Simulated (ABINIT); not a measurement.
## AgBr (Fm-3m): changed settings of a GW run in ABINIT

Aim: change inputs of a GW run on AgBr (Fm-3m) and see what moves.

Main program and level: ABINIT 10.8.3; LDA and many-body steps on it, plane waves.

The database entry behind the starting cell differs from later determinations by our own check (about 0.6 % short of the room-temperature cell), so it need not match the best structure at ambient conditions.

## Step 1: Set-up

The structure is cubic, space group Fm-3m (No. 225). The conventional cell has a = 5.740 Å, b = 5.740 Å, c = 5.740 Å, α = 90.00°, β = 90.00°, γ = 90.00°. Ag has 6 Br at 2.87 Å nearest. Nearest to Br lie 6 Ag at 2.87 Å. Farther neighbours and most contacts between anions are not listed.

The cell and positions come from the Crystallography Open Database and are kept as given unless a step says otherwise.

## Step 2: Screening, 4×4×4 mesh, 70 bands, screening to 141.5 eV

This step: ABINIT 10.8.3; RPA screening on LDA, plane waves, norm-conserving pseudopotentials.

The RPA dielectric matrix is built and inverted for each q.

File run.abi:

```
acell 3*1.0 Angstrom
rprim 
  -0.000000000000 2.870150000000 2.870150000000
  2.870150000000 0.000000000000 2.870150000000
  2.870150000000 2.870150000000 0.000000000000
ntypat 2
znucl 47 35
natom 2
typat 1 2
xred 
  0.000000000000 0.000000000000 0.000000000000
  0.500000000000 0.500000000000 0.500000000000
pp_dirpath "pseudos"
pseudos "Ag.upf, Br.upf"
ecut 39
ngkpt 4 4 4
nshiftk 1
shiftk 0 0 0
kptopt 1
chksymbreak 0
istwfk *1
occopt 1
irdwfk 1
optdriver 3
nband 70
ecuteps 5.2
inclvkb 2
awtr 1
symchi 1
indata_prefix "in"
outdata_prefix "out"
tmpdata_prefix "tmp"
```

The run is started by

```console
OMP_NUM_THREADS=1 mpirun -n 4 abinit run.abi > log
```

The log of the run:

```text
.Version 10.8.3 of ABINIT. v10.8.2 released Aug 2026.

 Symmetries : space group Fm -3 m (#225); Bravais cF (face-center cubic)
[... echo of the input left out ...]
== DATASET  1 ==================================================================
-   mpi_nproc: 4, omp_nthreads: 1 (-1 if OMP is not activated)

--- !DatasetInfo
iteration_state: {dtset: 1, }
dimensions: {natom: 2, nkpt: 8, mband: 70, nsppol: 1, nspinor: 1, nspden: 1, mpw: 3727, }
cutoff_energies: {ecut:  39.0, pawecutdg:  -1.0, }
electrons: {nelect:   2.60000000E+01, charge:   0.00000000E+00, occopt:   1.00000000E+00, tsmear:   1.00000000E-02, }

 SCREENING: Calculation of the susceptibility and dielectric matrices

 Based on a program developped by R.W. Godby, V. Olevano, G. Onida, and L. Reining.
 Incorporated in ABINIT by V. Olevano, G.-M. Rignanese, and M. Torrent.
.Using double precision arithmetic ; gwpc =  8

[... cell and pseudopotentials left out ...]
--------------------------------------------------------------------------------

 ==== K-mesh for the wavefunctions ====
 Number of points in the irreducible wedge :     8
[... list of points left out ...]
 Together with 48 symmetry operations and time-reversal symmetry
 yields    64 points in the full Brillouin Zone.

 ==== Q-mesh for the screening function ====
 Number of points in the irreducible wedge :     8
[... list of points left out ...]
 Together with 48 symmetry operations and time-reversal symmetry
 yields    64 points in the full Brillouin Zone.

 setmesh: FFT mesh size selected  =    30x   30x   30
          total number of points  =        27000

 vcoul_init : cutoff-mode = AUXILIARY_FUNCTION
 q-points for optical limit:   1
     1)      0.000010    0.000020    0.000030

- screening: taking advantage of time-reversal symmetry
- Maximum band index for partially occupied states nbvw = 13
- Remaining bands to be divided among processors   nbcw = 57
- Number of bands treated by each node ~14

 Number of electrons calculated from density =   26.0000; Expected =   26.0000
 average of density, n =  0.081477
 r_s =    1.4310
 omega_plasma =   27.5342 [eV]

 calculating chi0 at frequencies [eV] :
  1    0.000000E+00    0.000000E+00
  2    0.000000E+00    2.753418E+01

--------------------------------------------------------------------------------
  q-point number  1        q = ( 0.000000, 0.000000, 0.000000) [r.l.u.]
--------------------------------------------------------------------------------
[... chi0 elements left out ...]
 For q-point:  0.000010 0.000020 0.000030
  dielectric constant =   7.7498
  dielectric constant without local fields =   8.2988

  Average fulfillment of the sum rule on Im[epsilon] for q-point    1 :     53.60  [%]
[... wings left out ...]
  q-point number  2        q = ( 0.250000, 0.000000, 0.000000) [r.l.u.]
--------------------------------------------------------------------------------
[... chi0 elements left out ...]
  Average fulfillment of the sum rule on Im[epsilon] for q-point    2 :     69.53  [%]

 [... 6 further q-points ...]
```

It took 29 s on 4 MPI ranks of Intel Xeon Platinum 8488C (Sapphire Rapids), shared host; peak memory 0.8 GiB; 1.9 min of CPU time.

This step gave:

| Property | Result |
| --- | --- |
| ε∞ with local fields, on this mesh, along the program's q direction | 7.750 |
| the same without local fields | 8.299 |
| plasma frequency | 27.53 eV |
| plane waves in the screening matrix | 169 |

Local fields lower ε∞ by 7 %. On a Γ-centred mesh this coarse the value itself is usually too large, while a short band sum pulls it down.

## Step 3: Base

The self-energy is evaluated for the states that the input lists, and the levels follow from it, in one-shot runs by the linearised quasiparticle equation.

This step: G0W0 on LDA, plane waves, norm-conserving pseudopotentials.

run.abi, as its differences from that of step 2:

```diff
@@ -23,8 +23,17 @@
 irdwfk 1
-optdriver 3
+optdriver 4
 nband 70
+gwcalctyp 0
+ecutsigx 39
+symsigma 1
+nkptgw 2
+kptgw 
+  0.5000000000 0.0000000000 0.0000000000
+  0.0000000000 0.0000000000 0.0000000000
+bdgw 
+  12 15
+  11 17
 ecuteps 5.2
-inclvkb 2
-awtr 1
-symchi 1
+irdscr 1
+ppmodel 1
 indata_prefix "in"
```

The log of the run:

```text
.Version 10.8.3 of ABINIT. v10.8.2 released Aug 2026.

 Symmetries : space group Fm -3 m (#225); Bravais cF (face-center cubic)
[... echo of the input left out ...]
== DATASET  1 ==================================================================
-   mpi_nproc: 4, omp_nthreads: 1 (-1 if OMP is not activated)

--- !DatasetInfo
iteration_state: {dtset: 1, }
dimensions: {natom: 2, nkpt: 8, mband: 70, nsppol: 1, nspinor: 1, nspden: 1, mpw: 3727, }
cutoff_energies: {ecut:  39.0, pawecutdg:  -1.0, }
electrons: {nelect:   2.60000000E+01, charge:   0.00000000E+00, occopt:   1.00000000E+00, tsmear:   1.00000000E-02, }

 SIGMA: Calculation of the GW corrections

 Based on a program developped by R.W. Godby, V. Olevano, G. Onida, and L. Reining.
 Incorporated in ABINIT by V. Olevano, G.-M. Rignanese, and M. Torrent.
.Using double precision arithmetic ; gwpc =  8

[... cell and pseudopotentials left out ...]
--------------------------------------------------------------------------------

 ==== K-mesh for the wavefunctions ====
 Number of points in the irreducible wedge :     8
[... list of points left out ...]
 Together with 48 symmetry operations and time-reversal symmetry
 yields    64 points in the full Brillouin Zone.

 ==== Q-mesh for screening function ====
 Number of points in the irreducible wedge :     8
[... list of points left out ...]
 Together with 48 symmetry operations and time-reversal symmetry
 yields    64 points in the full Brillouin Zone.

 vcoul_init : cutoff-mode = AUXILIARY_FUNCTION
 q-points for optical limit:   1
     1)      0.000010    0.000020    0.000030
 setmesh: FFT mesh size selected  =    45x   45x   45
          total number of points  =        91125

 Number of electrons calculated from density =   26.0000; Expected =   26.0000
 average of density, n =  0.081477
 r_s =    1.4310
 omega_plasma =   27.5342 [eV]

 === KS Band Gaps ===
  >>>> For spin  1
   Minimum direct gap =   2.3059 [eV], located at k-point      :   0.0000  0.0000  0.0000
   Fundamental gap    =   0.3744 [eV], Top of valence bands at :   0.5000  0.0000  0.0000
                                       Bottom of conduction at :   0.0000  0.0000  0.0000
 SIGMA fundamental parameters:
 PLASMON POLE MODEL  1
 number of plane-waves for SigmaX                 3719
 number of plane-waves for SigmaC and W            169
 number of plane-waves for wavefunctions          3719
 number of bands                                    70
 number of independent spin polarizations            1
 number of spinorial components                      1
 number of k-points in IBZ                           8
 number of q-points in IBZ                           8
 number of symmetry operations                      48
 number of k-points in BZ                           64
 number of q-points in BZ                           64
 number of frequencies for dSigma/dE                 9
 frequency step for dSigma/dE [eV]                0.25
 number of omega for Sigma on real axis              0
 max omega for Sigma on real axis  [eV]           0.00
 zcut for avoiding poles [eV]                     0.10

 EPSILON^-1 parameters (SCR file):
 dimension of the eps^-1 matrix on file            169
 dimension of the eps^-1 matrix used               169
 number of plane-waves for wavefunctions          3719
 number of bands                                    70
 number of q-points in IBZ                           8
 number of frequencies                               2
 number of real frequencies                          1
 number of imag frequencies                          1

 matrix elements of self-energy operator (all in [eV])

 Perturbative Calculation

--- !SelfEnergy_ee
iteration_state: {dtset: 1, }
kpoint     : [   0.500,    0.000,    0.000, ]
spin       : 1
KS_gap     :    3.498
QP_gap     :    4.599
Delta_QP_KS:    1.102
data: !SigmaeeData |
     Band     E0 <VxcDFT>   SigX SigC(E0)      Z dSigC/dE  Sig(E)    E-E0       E
       12   4.680 -19.533 -23.873   3.680   0.796  -0.257 -20.059  -0.525   4.154
       13   4.680 -19.533 -23.873   3.680   0.796  -0.257 -20.059  -0.525   4.154
       14   8.177  -9.321  -4.844  -3.782   0.830  -0.205  -8.744   0.576   8.753
       15  11.049 -13.643  -7.409  -4.800   0.796  -0.256 -12.501   1.142  12.192

--- !SelfEnergy_ee
iteration_state: {dtset: 1, }
kpoint     : [   0.000,    0.000,    0.000, ]
spin       : 1
KS_gap     :    2.306
QP_gap     :    3.687
Delta_QP_KS:    1.381
data: !SigmaeeData |
     Band     E0 <VxcDFT>   SigX SigC(E0)      Z dSigC/dE  Sig(E)    E-E0       E
       11   2.748 -13.138 -16.629   2.696   0.794  -0.259 -13.770  -0.632   2.116
       12   2.748 -13.138 -16.629   2.696   0.794  -0.259 -13.770  -0.632   2.116
       13   2.748 -13.138 -16.629   2.696   0.794  -0.259 -13.770  -0.632   2.116
       14   5.054 -11.110  -6.661  -3.540   0.824  -0.214 -10.361   0.748   5.802
       15  14.535 -11.722  -6.604  -4.204   0.814  -0.229 -10.978   0.744  15.279
       16  14.535 -11.722  -6.604  -4.204   0.814  -0.229 -10.978   0.744  15.279
       17  14.535 -11.722  -6.604  -4.204   0.814  -0.229 -10.978   0.744  15.279

== END DATASET(S) ==============================================================
================================================================================

 -outvars: echo values of variables after computation  --------
           etotal      0.0000000000E+00
            nband          70
             nkpt           8
          spgroup         225
 [... the other variables as echoed above ...]

 Calculation completed.
```

Run time: 8 s. Hardware: 4 MPI ranks; peak memory 0.78 GiB.

This step gave:

| Property | Result |
| --- | --- |
| G0W0 gap on the points computed | 1.648 eV |
| starting gap on the mesh | 0.3744 eV |
| k of the valence top | 0.5, 0, 0 |
| k of the conduction bottom | 0, 0, 0 |
| Z at the valence top | 0.796 |
| Z at the conduction bottom | 0.824 |
| least direct G0W0 gap on the computed points | 3.686 eV |

The gap on the mesh goes from 0.37 eV to 1.65 eV, a correction of +1.27 eV.

(Part 1 of 2 ends here.)

[Paths, hosts, dates, memory and timing lines, banners, echoed tables and standing remarks are left out of the program output.]

[Logs are printed without paths, hosts, clocks, repeated set-up lines and the standing remarks that a program may print on its own settings, such as how far it seeks lower states.]

[Runs of the session that timed out or met a known fault of the program may be left out.]

[Hosts, paths, dates, database ids (printed as entryN), source tags and the programs' standing remarks are cut or masked in the printed files.]

[G0W0 gaps are taken among the corrected bands and points alone; a level outside them can change the order at an edge.]

[Where the unnamed code stands beside ABINIT at settings called matched, ABINIT's density can come from a denser mesh and the files from another edition; pairs whose starting gaps differed by over 0.03 eV were left out, so agreement reads better than it is.]
